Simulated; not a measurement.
# A test for a periodic distortion in a T-VSe2 monolayer in a cell of 4 units, part 2 of 3

Aim: test whether a periodic distortion survives relaxation in a T-VSe2 monolayer in a cell of 4 units, and see what it does to the bands.

DFT, PBE, plane-wave PAW, default files, scalar-relativistic.

So far, work function, upper face (eV): step 2 (the plain sheet) 5.05.

### 3. Relaxation

System of this step: VSe2. The cell holds 12 atoms: 8 Se and 4 V. Cell: a = 6.710 Å, b = 6.710 Å, c = 18.067 Å, α = 90.0°, β = 90.0°, γ = 120.0°. It derives from VSe2. How the cell was made: rattled sheet; phase: T; cells: 4; start displacement (Å): 0.12. Regions: L1, 4 atoms (4 Se); L2, 4 atoms (4 V); L3, 4 atoms (4 Se). Vacuum lies along c.

Random displacements break the small cell's symmetry, so a distortion can grow if it lowers the energy.

Input file input.yaml:

```yaml
crystal:
  lattice:
    - [6.71, 0.0, 0.0]
    - [-3.355, 5.81103046, 0.0]
    - [0.0, 0.0, 18.067]
  atoms:
    - { symbol: Se, position: [0.1728964, 0.34593523, 0.58775177] }
    - { symbol: Se, position: [0.67695377, 0.83306895, 0.58679978] }
    - { symbol: Se, position: [0.65217176, 0.31742455, 0.58446102] }
    - { symbol: Se, position: [0.18396905, 0.8528332, 0.58020761] }
    - { symbol: V, position: [0.02386272, 0.51068303, 0.50367822], spin: 2.0 }
    - { symbol: V, position: [0.50308773, 0.00738257, 0.50254897], spin: 2.0 }
    - { symbol: V, position: [0.49341144, 0.49400863, 0.49955532], spin: 2.0 }
    - { symbol: V, position: [-0.01904773, 0.00177154, 0.49648608], spin: 2.0 }
    - { symbol: Se, position: [0.81837226, 0.66492912, 0.41416194] }
    - { symbol: Se, position: [0.32343742, 0.15950722, 0.41402356] }
    - { symbol: Se, position: [0.83815709, 0.15913106, 0.41300627] }
    - { symbol: Se, position: [0.33034995, 0.67589789, 0.40893751] }
magnetization:
  spin_polarized: true
kpoints:
  mp_grid: { grid: [6, 6, 1] }
scf:
  occupations: { method: fermi_dirac, width: 0.02 }
  n_extra_bands: 11
hamiltonian:
  xc: pbe
  pseudopotentials: { kind: paw }
output:
  forces: true
  write_potential: true
  volumetric_format: []
relax:
  f_tol: 0.015
  max_steps: 90
```

Run with:

```
$ dft run input.yaml --threads 8 --pin off --max-ram 20480MiB --backend cpu --events-out ev --progress --plain --runs-dir out
```

Numbers of over 12 decimals in the logs are rounded to 6 here.

The program printed:

```text
Warning: the band count 101 (scf.n_extra_bands) hosts the net moment |M| = 8.0000 μB (N_el = 180) but caps the reachable moment at 2·n_bands − N_el = 22.0000 μB, below the 113 bands that the automatic rule leaves for it — a moment growing past the seed, or the majority channel's smearing tail, pins there with fewer empty majority states than that count leaves; raise or omit scf.n_extra_bands unless the cap is intended
[...]
Crystal: 12 atoms, lattice volume = 704.469 Å³
Basis set: ecut = 420 eV, 13801 PW (Γ), exchange–correlation on 90×90×250 points (8 copies of the dense FFT grid, shifted against one another)
Bands: 101, of which v1, the nominal top of the filled ones, is band 90 counted from 1 (89 counted from 0)
Symmetry: 1 space group operations
[...]
k-points: 20 of 36 (time reversal used)
[...]
Starting moments: Σ|m| = 8 μB on 4 of 12 sites
[...]
iter 1 solved again at ethr=2.98e-3 eV; its pass at ethr=3.10e-3 eV (dr2=5.36e0 eV) is discarded
[...]
SCF iter  13: F=-55410.144360 eV  HF=-55410.144363 eV  |F-HF|=2.48e-6  |Δ(HF+E_count)|=   9.51e-7  Δρ=8.55e-6 (↑7.87e-6 ↓8.55e-6)  dr2=2.85e-6  dr2_m=1.76e-7  M=2.991 μB ∫|m|=4.030 μB  ethr=3.13e-9  ⟨swp⟩=8.3  Hψ=31022  notcnv=0
SCF 1 converged in 13 iterations: F = -55410.144360 eV  dr2 = 2.85e-6
[...]
relax step   1: F+E_penalty+E_count = -55410.14436005 eV  Δ(F+E_penalty+E_count) = +0.000e0 eV  max|allowed force component| = 1.465e0 eV/Å  Δτ_max = 0.0000 Å  (13 SCF iters, dr2 threshold 5.63e-6 eV, accepted)
[...]
Starting moments: Σ|m| = 8 μB on 4 of 12 sites; this step starts from the density that it was given
[...]
SCF iter   8: F=-55410.526722 eV  HF=-55410.526752 eV  |F-HF|=2.98e-5  |Δ(HF+E_count)|=   1.98e-5  Δρ=3.73e-5 (↑3.73e-5 ↓2.59e-5)  dr2=3.42e-5  dr2_m=1.77e-6  M=2.982 μB ∫|m|=4.064 μB  ethr=5.56e-8  ⟨swp⟩=9.8  Hψ=32967  notcnv=0
SCF 2 converged in 8 iterations: F = -55410.526722 eV  dr2 = 3.42e-5
[...]
relax step   2: F+E_penalty+E_count = -55410.52672221 eV  Δ(F+E_penalty+E_count) = -3.824e-1 eV  max|allowed force component| = 4.926e-1 eV/Å  Δτ_max = 0.1946 Å  (8 SCF iters, dr2 threshold 1.00e-4 eV, accepted)
SCF iter   1: F=—  HF=-55410.518004 eV  |F-HF|=—  |Δ(HF+E_count)|=         —  Δρ=7.14e-3 (↑7.14e-3 ↓6.27e-3)  dr2=1.24e-1  dr2_m=2.60e-1  M=2.886 μB ∫|m|=3.941 μB  β_m=0.30  ethr=2.52e-4  ⟨swp⟩=4.6  Hψ=10190  notcnv=0  defer=53
[...]
SCF iter   9: F=-55410.633438 eV  HF=-55410.633443 eV  |F-HF|=4.84e-6  |Δ(HF+E_count)|=   6.28e-7  Δρ=1.36e-5 (↑1.36e-5 ↓1.31e-5)  dr2=5.59e-6  dr2_m=2.34e-7  M=2.889 μB ∫|m|=3.950 μB  ethr=8.11e-9  ⟨swp⟩=8.9  Hψ=31364  notcnv=0
SCF 3 converged in 9 iterations: F = -55410.633438 eV  dr2 = 5.59e-6
[...]
relax step   3: F+E_penalty+E_count = -55410.63343824 eV  Δ(F+E_penalty+E_count) = -1.067e-1 eV  max|allowed force component| = 3.100e-2 eV/Å  Δτ_max = 0.1365 Å  (9 SCF iters, dr2 threshold 1.52e-5 eV, accepted)
SCF iter   1: F=—  HF=-55410.633702 eV  |F-HF|=—  |Δ(HF+E_count)|=         —  Δρ=3.74e-4 (↑3.74e-4 ↓3.57e-4)  dr2=3.30e-4  dr2_m=7.85e-4  M=2.889 μB ∫|m|=3.948 μB  β_m=0.65  ethr=2.13e-6  ⟨swp⟩=2.1  Hψ=7121  notcnv=0  defer=57
[...]
SCF iter   8: F=-55410.633790 eV  HF=-55410.633790 eV  |F-HF|=9.39e-9  |Δ(HF+E_count)|=   3.63e-8  Δρ=9.47e-7 (↑9.47e-7 ↓7.62e-7)  dr2=2.26e-8  dr2_m=1.92e-9  M=2.889 μB ∫|m|=3.947 μB  ethr=1.29e-11  ⟨swp⟩=6.0  Hψ=26483  notcnv=0
SCF 4 converged in 8 iterations: F = -55410.633790 eV  dr2 = 2.26e-8
[...]
relax step   4: F+E_penalty+E_count = -55410.63379003 eV  Δ(F+E_penalty+E_count) = -3.518e-4 eV  max|allowed force component| = 1.989e-3 eV/Å  Δτ_max = 0.0073 Å  (8 SCF iters, accepted)
NSCF: frozen V_eff on 20 k-points
the band table was solved once a step of the walk had ended and its energy, with any forces and stress, was formed, with the checks that follow a solve (18049 applications of the Hamiltonian). They found nothing against the state; the energy, forces and stress were not computed again (output.eigenvalues in the input reference)
[...]
SCF converged after 8 iterations
Magnetization: 2.8888 μB (91.4444 up, 88.5556 down)
Absolute magnetization: 3.9291 μB (∫|ρ↑−ρ↓|, with the PAW one-centre terms)
[...]
Per-site moments (μB) at R_I (Å): [(-0.043619, 1.028865), (-0.043608, 1.028810), (-0.043602, 1.028829), (-0.043622, 1.028856), (0.706224, 1.028832), (0.706251, 1.028829), (0.706276, 1.028853), (0.706438, 1.028810), (-0.043613, 1.028856), (-0.043629, 1.028853), (-0.043614, 1.028869), (-0.043606, 1.028832)]
Free energy (F): -55410.633790 eV
[...]
Internal energy: -55410.626746 eV  (E = F + TS)
E sigma→0 (E₀):  -55410.630268 eV
Entropy (-TS):   -0.007044 eV (-0.587 meV/atom)
Fermi energy:    0.399181 eV
[...]
--- Forces (eV/Å), atoms counted from 1 ---
  atom   1  Se    -0.00051837    -0.00089655    -0.00108041
  atom   2  Se    -0.00068213    -0.00107677     0.00055897
  atom   3  Se     0.00043347     0.00084708     0.00012363
  atom   4  Se     0.00004142     0.00108338    -0.00113263
  atom   5  V     -0.00037950    -0.00068413    -0.00016909
  atom   6  V     -0.00094066    -0.00089099    -0.00050053
  atom   7  V      0.00056074     0.00072525     0.00010992
  atom   8  V      0.00136879     0.00106432     0.00018343
  atom   9  Se    -0.00034421    -0.00060707    -0.00004522
  atom  10  Se    -0.00083220    -0.00111617     0.00199073
  atom  11  Se     0.00066267     0.00069299     0.00030536
  atom  12  Se     0.00062589     0.00085572    -0.00032757
  max |Σ_I F_I| component: 1.66e-5 eV/Å
--- Band table (eV; the first three rows and the last of 40) ---
  k-point 0 ↑: bands = [... 86 lower, -0.6177, -0.6177, -0.6176, -0.0997, -0.0997, 0.0755, 0.7539, 0.7539, ... 7 higher]
  k-point 1 ↑: bands = [... 86 lower, -0.6031, -0.4197, -0.2660, -0.0848, -0.0847, 0.0070, 0.7949, 0.7950, ... 7 higher]
  k-point 2 ↑: bands = [... 86 lower, -0.7669, -0.5752, -0.4987, -0.0975, 0.2919, 0.2920, 0.8406, 0.8406, ... 7 higher]
  k-point 19 ↓: bands = [... 86 lower, -0.4743, -0.4741, 0.3851, 0.3851, 1.2138, 1.2154, 1.4009, 1.4018, ... 7 higher]
--- Relaxed structure (4 steps of the walk, 4 accepted, 0 SCFs on fresh bases) ---
  F+E_penalty+E_count = -55410.63379003 eV   max|allowed force component| = 1.989e-3 eV/Å
  atoms:
    - { symbol: Se, position: [0.166508, 0.335245, 0.586318] }
    - { symbol: Se, position: [0.666516, 0.835254, 0.586300] }
    - { symbol: Se, position: [0.666427, 0.335181, 0.586310] }
    - { symbol: Se, position: [0.166442, 0.835179, 0.586315] }
    - { symbol: V, position: [-0.000134708, 0.501933, 0.499309] }
    - { symbol: V, position: [0.499861, 0.00195023, 0.499304] }
    - { symbol: V, position: [0.499721, 0.501796, 0.499297] }
    - { symbol: V, position: [-0.00025604, 0.00183927, 0.499297] }
    - { symbol: Se, position: [0.833167, 0.668575, 0.412299] }
    - { symbol: Se, position: [0.333181, 0.168586, 0.412278] }
    - { symbol: Se, position: [0.833101, 0.168521, 0.412293] }
    - { symbol: Se, position: [0.333089, 0.668514, 0.412299] }
```

It took 4 min on 8 threads of Arm Neoverse V1, shared host; peak memory 4 GiB.

Step by step:

| step | energy less that of the first step (eV) | largest force component (eV/Å) |
| --- | --- | --- |
| 1 | 0.0000 | 1.4653 |
| 2 | -0.3824 | 0.4926 |
| 3 | -0.4891 | 0.0310 |
| 4 | -0.4894 | 0.0020 |

The atoms that moved most (Å):

| atom | dx | dy | dz | length |
| --- | --- | --- | --- | --- |
| V5 | -0.132 | -0.051 | -0.079 | 0.162 |
| Se4 | -0.058 | -0.103 | 0.110 | 0.162 |
| V8 | 0.126 | 0.000 | 0.051 | 0.136 |
| Se3 | 0.036 | 0.103 | 0.033 | 0.114 |
| Se9 | 0.087 | 0.021 | -0.034 | 0.096 |
| Se11 | -0.065 | 0.055 | -0.013 | 0.086 |
| Se12 | 0.043 | -0.043 | 0.061 | 0.086 |
| Se2 | -0.077 | 0.013 | -0.009 | 0.079 |

Final coordinates:

```cif
data_structure
_symmetry_space_group_name_H-M 'P 1'
_symmetry_Int_Tables_number 1
_cell_length_a 6.7100
_cell_length_b 6.7100
_cell_length_c 18.0670
_cell_angle_alpha 90.000
_cell_angle_beta 90.000
_cell_angle_gamma 120.000
_cell_volume 704.47
loop_
_atom_site_label
_atom_site_type_symbol
_atom_site_fract_x
_atom_site_fract_y
_atom_site_fract_z
_atom_site_occupancy
Se1 Se 0.16651 0.33524 0.58632 1
Se2 Se 0.66652 0.83525 0.58630 1
Se3 Se 0.66643 0.33518 0.58631 1
Se4 Se 0.16644 0.83518 0.58631 1
V5 V 0.99987 0.50193 0.49931 1
V6 V 0.49986 0.00195 0.49930 1
V7 V 0.49972 0.50180 0.49930 1
V8 V 0.99974 0.00184 0.49930 1
Se9 Se 0.83317 0.66857 0.41230 1
Se10 Se 0.33318 0.16859 0.41228 1
Se11 Se 0.83310 0.16852 0.41229 1
Se12 Se 0.33309 0.66851 0.41230 1
```

This step gave:

```yaml
free_energy: -55410.6338 eV
energy_at_zero_smearing: -55410.6303 eV
smearing_term_ts: 0.007044 eV
fermi_energy: 0.3992 eV
magnetization: 2.889 μB
absolute_magnetization: 3.929 μB
symmetry_operations: 1
work_function_upper_face: 4.982 eV
work_function_lower_face: 4.982 eV
```

The relaxation ends 41 meV an atom lower, with a largest force component of 0.0020 eV/Å.

### 4. Effective bands

The supercell folds the bands of 4 small cells together. Projecting each state on the small cell's wave vectors undoes that and gives the initial-state part of what angle-resolved photoemission maps, without matrix elements.

Input file input.yaml:

```yaml
crystal:
  lattice:
    - [6.71, 0.0, 0.0]
    - [-3.355, 5.81103046, 0.0]
    - [0.0, 0.0, 18.067]
  atoms:
    - { symbol: Se, position: [0.1665075097, 0.3352446341, 0.5863180711] }
    - { symbol: Se, position: [0.6665155904, 0.8352537897, 0.5862999871] }
    - { symbol: Se, position: [0.6664267621, 0.3351805394, 0.5863097972] }
    - { symbol: Se, position: [0.1664421841, 0.8351792449, 0.5863145259] }
    - { symbol: V, position: [-0.0001347077, 0.5019329411, 0.4993088352], spin: 2.0 }
    - { symbol: V, position: [0.4998610986, 0.0019502291, 0.4993036247], spin: 2.0 }
    - { symbol: V, position: [0.4997208808, 0.501796386, 0.4992974452], spin: 2.0 }
    - { symbol: V, position: [-0.0002560404, 0.0018392745, 0.4992970469], spin: 2.0 }
    - { symbol: Se, position: [0.8331674654, 0.6685748719, 0.4122986353] }
    - { symbol: Se, position: [0.3331813926, 0.1685864993, 0.4122780921] }
    - { symbol: Se, position: [0.8331011021, 0.1685205553, 0.4122927464] }
    - { symbol: Se, position: [0.3330886222, 0.6685140248, 0.4122992427] }
magnetization:
  spin_polarized: true
kpoints:
  mp_grid: { grid: [12, 12, 1] }
scf:
  occupations: { method: fermi_dirac, width: 0.02 }
  n_extra_bands: 15
hamiltonian:
  xc: pbe
  pseudopotentials: { kind: paw }
output:
  forces: true
  write_potential: true
  volumetric_format: []
  efg: { contact_densities: true }
  dos:
    projected: true
    de: 0.05
    e_range: [-30, 12]
    method: { smearing: { sigma: 0.15, scheme: gaussian } }
  eigenstates:
    kpoints:
      - [-0.33333333, -0.33333333, 0.0]
      - [-0.375, -0.375, 0.0]
      - [-0.41666667, -0.41666667, 0.0]
      - [-0.45833333, -0.45833333, 0.0]
      - [0.5, 0.5, 0.0]
      - [0.45833333, 0.45833333, 0.0]
      # [... 29 more points ...]
      - [-0.25, 0.5, 0.0]
      - [-0.29166667, -0.41666667, 0.0]
    e_range: [-4.0, 2.5]
    unfold: { supercell_matrix: [[2, 0, 0], [0, 2, 0], [0, 0, 1]] }
```

The program printed:

```text
Warning: at least one further symmetry operation maps every atom of the structure, as the run holds it, onto an atom to within 2.44e-5 (fractional), and is not used: no operation is sought that the atoms, as the run holds them, miss by more than 2.00e-5, twice crystal.symmetry.tolerance (1.0e-5). The run uses 1 unitary operations. The run imposes no operation that its atoms and lattice do not hold. Figures that only  [...]
[...]
Crystal: 12 atoms, lattice volume = 704.469 Å³
Basis set: ecut = 420 eV, 13801 PW (Γ), exchange–correlation on 90×90×250 points (8 copies of the dense FFT grid, shifted against one another)
Bands: 105, of which v1, the nominal top of the filled ones, is band 90 counted from 1 (89 counted from 0)
Symmetry: 1 space group operations
[...]
k-points: 74 of 144 (time reversal used)
[...]
Starting moments: Σ|m| = 8 μB on 4 of 12 sites
[...]
SCF iter   1: F=—  HF=-55413.456582 eV  |F-HF|=—  |Δ(HF+E_count)|=         —  Δρ=3.49e-2 (↑3.49e-2 ↓1.85e-2)  dr2=6.08e0  dr2_m=3.89e0  M=2.512 μB ∫|m|=3.917 μB  β_m=0.30  ethr=3.10e-3  ⟨swp⟩=7.4  Hψ=60913  notcnv=0
[...]
SCF iter  12: F=-55410.639044 eV  HF=-55410.639044 eV  |F-HF|=4.41e-9  |Δ(HF+E_count)|=   3.70e-9  Δρ=7.41e-7 (↑7.41e-7 ↓3.08e-7)  dr2=6.81e-9  dr2_m=9.30e-10  M=2.624 μB ∫|m|=3.633 μB  ethr=7.09e-12  ⟨swp⟩=13.2  Hψ=106449  notcnv=0
SCF 1 converged in 12 iterations: F = -55410.639044 eV  dr2 = 6.81e-9
[...]
SCF converged after 12 iterations
Magnetization: 2.6235 μB (91.3118 up, 88.6882 down)
Absolute magnetization: 3.6150 μB (∫|ρ↑−ρ↓|, with the PAW one-centre terms)
[...]
Per-site moments (μB) at R_I (Å): [(-0.041717, 1.028865), (-0.041705, 1.028810), (-0.041699, 1.028829), (-0.041721, 1.028856), (0.648636, 1.028832), (0.648657, 1.028829), (0.648636, 1.028853), (0.648919, 1.028810), (-0.041712, 1.028856), (-0.041725, 1.028853), (-0.041714, 1.028869), (-0.041702, 1.028832)]
Free energy (F): -55410.639044 eV
[...]
Internal energy: -55410.632016 eV  (E = F + TS)
E sigma→0 (E₀):  -55410.635530 eV
Entropy (-TS):   -0.007028 eV (-0.586 meV/atom)
Fermi energy:    0.382741 eV
[...]
--- Forces (eV/Å), atoms counted from 1 ---
  atom   1  Se    -0.00061541    -0.00107159     0.00298562
  atom   2  Se    -0.00080249    -0.00129331     0.00466463
  atom   3  Se     0.00054903     0.00104112     0.00422064
  atom   4  Se     0.00011605     0.00127341     0.00296928
  atom   5  V     -0.00062106    -0.00101019    -0.00014296
  atom   6  V     -0.00108241    -0.00125204    -0.00053348
  atom   7  V      0.00078231     0.00118061     0.00008982
  atom   8  V      0.00159568     0.00132196     0.00017780
  atom   9  Se    -0.00047940    -0.00079763    -0.00414895
  atom  10  Se    -0.00095205    -0.00130328    -0.00205992
  atom  11  Se     0.00073032     0.00088100    -0.00379038
  atom  12  Se     0.00077947     0.00102979    -0.00443361
  max |Σ_I F_I| component: 1.51e-6 eV/Å
--- PAW observables at the nuclei: V_zz in 10²¹ V/m², potentials from the cell's mean, atoms counted from 1 ---
  atom   1  Se V_zz =   -11.567704   η = 0.0023   by run symmetry: allowed
            electrostatic potential = -4701.334142 V   contact ρ = 262888.432102 e/Å³   contact ρ_s (e/Å³): all electrons -0.009690, valence +0.087460
  atom   2  Se V_zz =   -11.571706   η = 0.0025   by run symmetry: allowed
[...]
atom   3  Se V_zz =   -11.570379   η = 0.0023   by run symmetry: allowed
[...]
atom   4  Se V_zz =   -11.569493   η = 0.0022   by run symmetry: allowed
[...]
atom   5  V  V_zz =    -4.807074   η = 0.0002   by run symmetry: allowed
[...]
atom   6  V  V_zz =    -4.807062   η = 0.0002   by run symmetry: allowed
[...]
atom   7  V  V_zz =    -4.807053   η = 0.0002   by run symmetry: allowed
[...]
atom   8  V  V_zz =    -4.806892   η = 0.0001   by run symmetry: allowed
[...]
atom   9  Se V_zz =   -11.571681   η = 0.0022   by run symmetry: allowed
[...]
atom  10  Se V_zz =   -11.567161   η = 0.0025   by run symmetry: allowed
[...]
atom  11  Se V_zz =   -11.569307   η = 0.0022   by run symmetry: allowed
[...]
atom  12  Se V_zz =   -11.571488   η = 0.0023   by run symmetry: allowed
[...]
--- Band table (eV; the first three rows and the last of 148) ---
  k-point 0 ↑: bands = [... 86 lower, -0.6195, -0.6194, -0.6193, -0.0750, -0.0749, 0.1006, 0.7802, 0.7802, ... 11 higher]
  k-point 1 ↑: bands = [... 86 lower, -0.6122, -0.3161, -0.3160, -0.1432, -0.1223, 0.0733, 0.7920, 0.7920, ... 11 higher]
  k-point 2 ↑: bands = [... 86 lower, -0.5814, -0.4031, -0.2446, -0.0695, -0.0694, 0.0313, 0.8200, 0.8201, ... 11 higher]
  k-point 73 ↓: bands = [... 86 lower, -0.4873, -0.4871, 0.3506, 0.3507, 1.1769, 1.1784, 1.3704, 1.3713, ... 11 higher]
```

It took 7.1 min on 8 threads; peak memory 7.7 GiB; 56 min of CPU time.

Numbers from this step:

```yaml
free_energy: -55410.6390 eV
energy_at_zero_smearing: -55410.6355 eV
smearing_term_ts: 0.007028 eV
fermi_energy: 0.3827 eV
magnetization: 2.624 μB
absolute_magnetization: 3.615 μB
dos_at_the_fermi_level: 5.796 states/eV/cell
work_function_upper_face: 4.998 eV
work_function_lower_face: 4.998 eV
```

A(k,E), total, spin up over k along the path and E. Zero: Fermi level.

Ten even steps from '_' (0.10 eV⁻¹) to '@' (4.56 eV⁻¹), each cell a mean:
```
____..----::..____________________..________________________
______....__________________________________________________
______............::::::::::::::--::................________
....::----======++++++**####++====++++++==========----::::..
####****++==++****++================++****==------==**######
@@%%##++==----::........................::--========--==##@@
::--====--::....____..........______________........::==--::
____....----::......::--==--::....________________::--::..__
__________::--======++##@@@@**==--....__________::--..______
____________......::++%%**####==--==--::........--..________
______________..::--**::..::==++==----==++++++++..__________
____________..--====--..____::--==++==++++****++..__________
__________..----::++::______..==++==--::........::__________
__________--::::==++==::....--++----==::..______::..________
________::::..--++::::----==::::::..::==....____::::________
______::--..--**--::::::==--::::++::::::==--::::::==..______
....::--..--**----====++##**================++++==**++::....
++++==::--**::::--..::======--....--..::--==++++==--**++++++
****++++**--..::....--::....--..__..____....::::--==++++****
--==++%%==....--__::::______..--....::____..::::--==++++==--
------++==..::..::::__________::::....__..----------==------
....--::::--::..--..____________::::::::--....______..--....
```
Columns: k along the path (Å⁻¹) from 0 to 2.95; rows upwards: E (eV) from -3.7 to 1.71.

[end of part 2 of 3]

[Logs are printed without paths, hosts, clocks, repeated set-up lines and the standing remarks that a program may print on its own settings, such as how far it seeks lower states.]

[Hosts, paths, dates, database ids (printed as entryN), source tags and the programs' standing remarks are cut or masked in the printed files.]

[Maps of the electrostatic potential energy from the program leave out the sawtooth potential of an applied field or a dipole correction, so their vacuum need not be flat; work functions include it.]
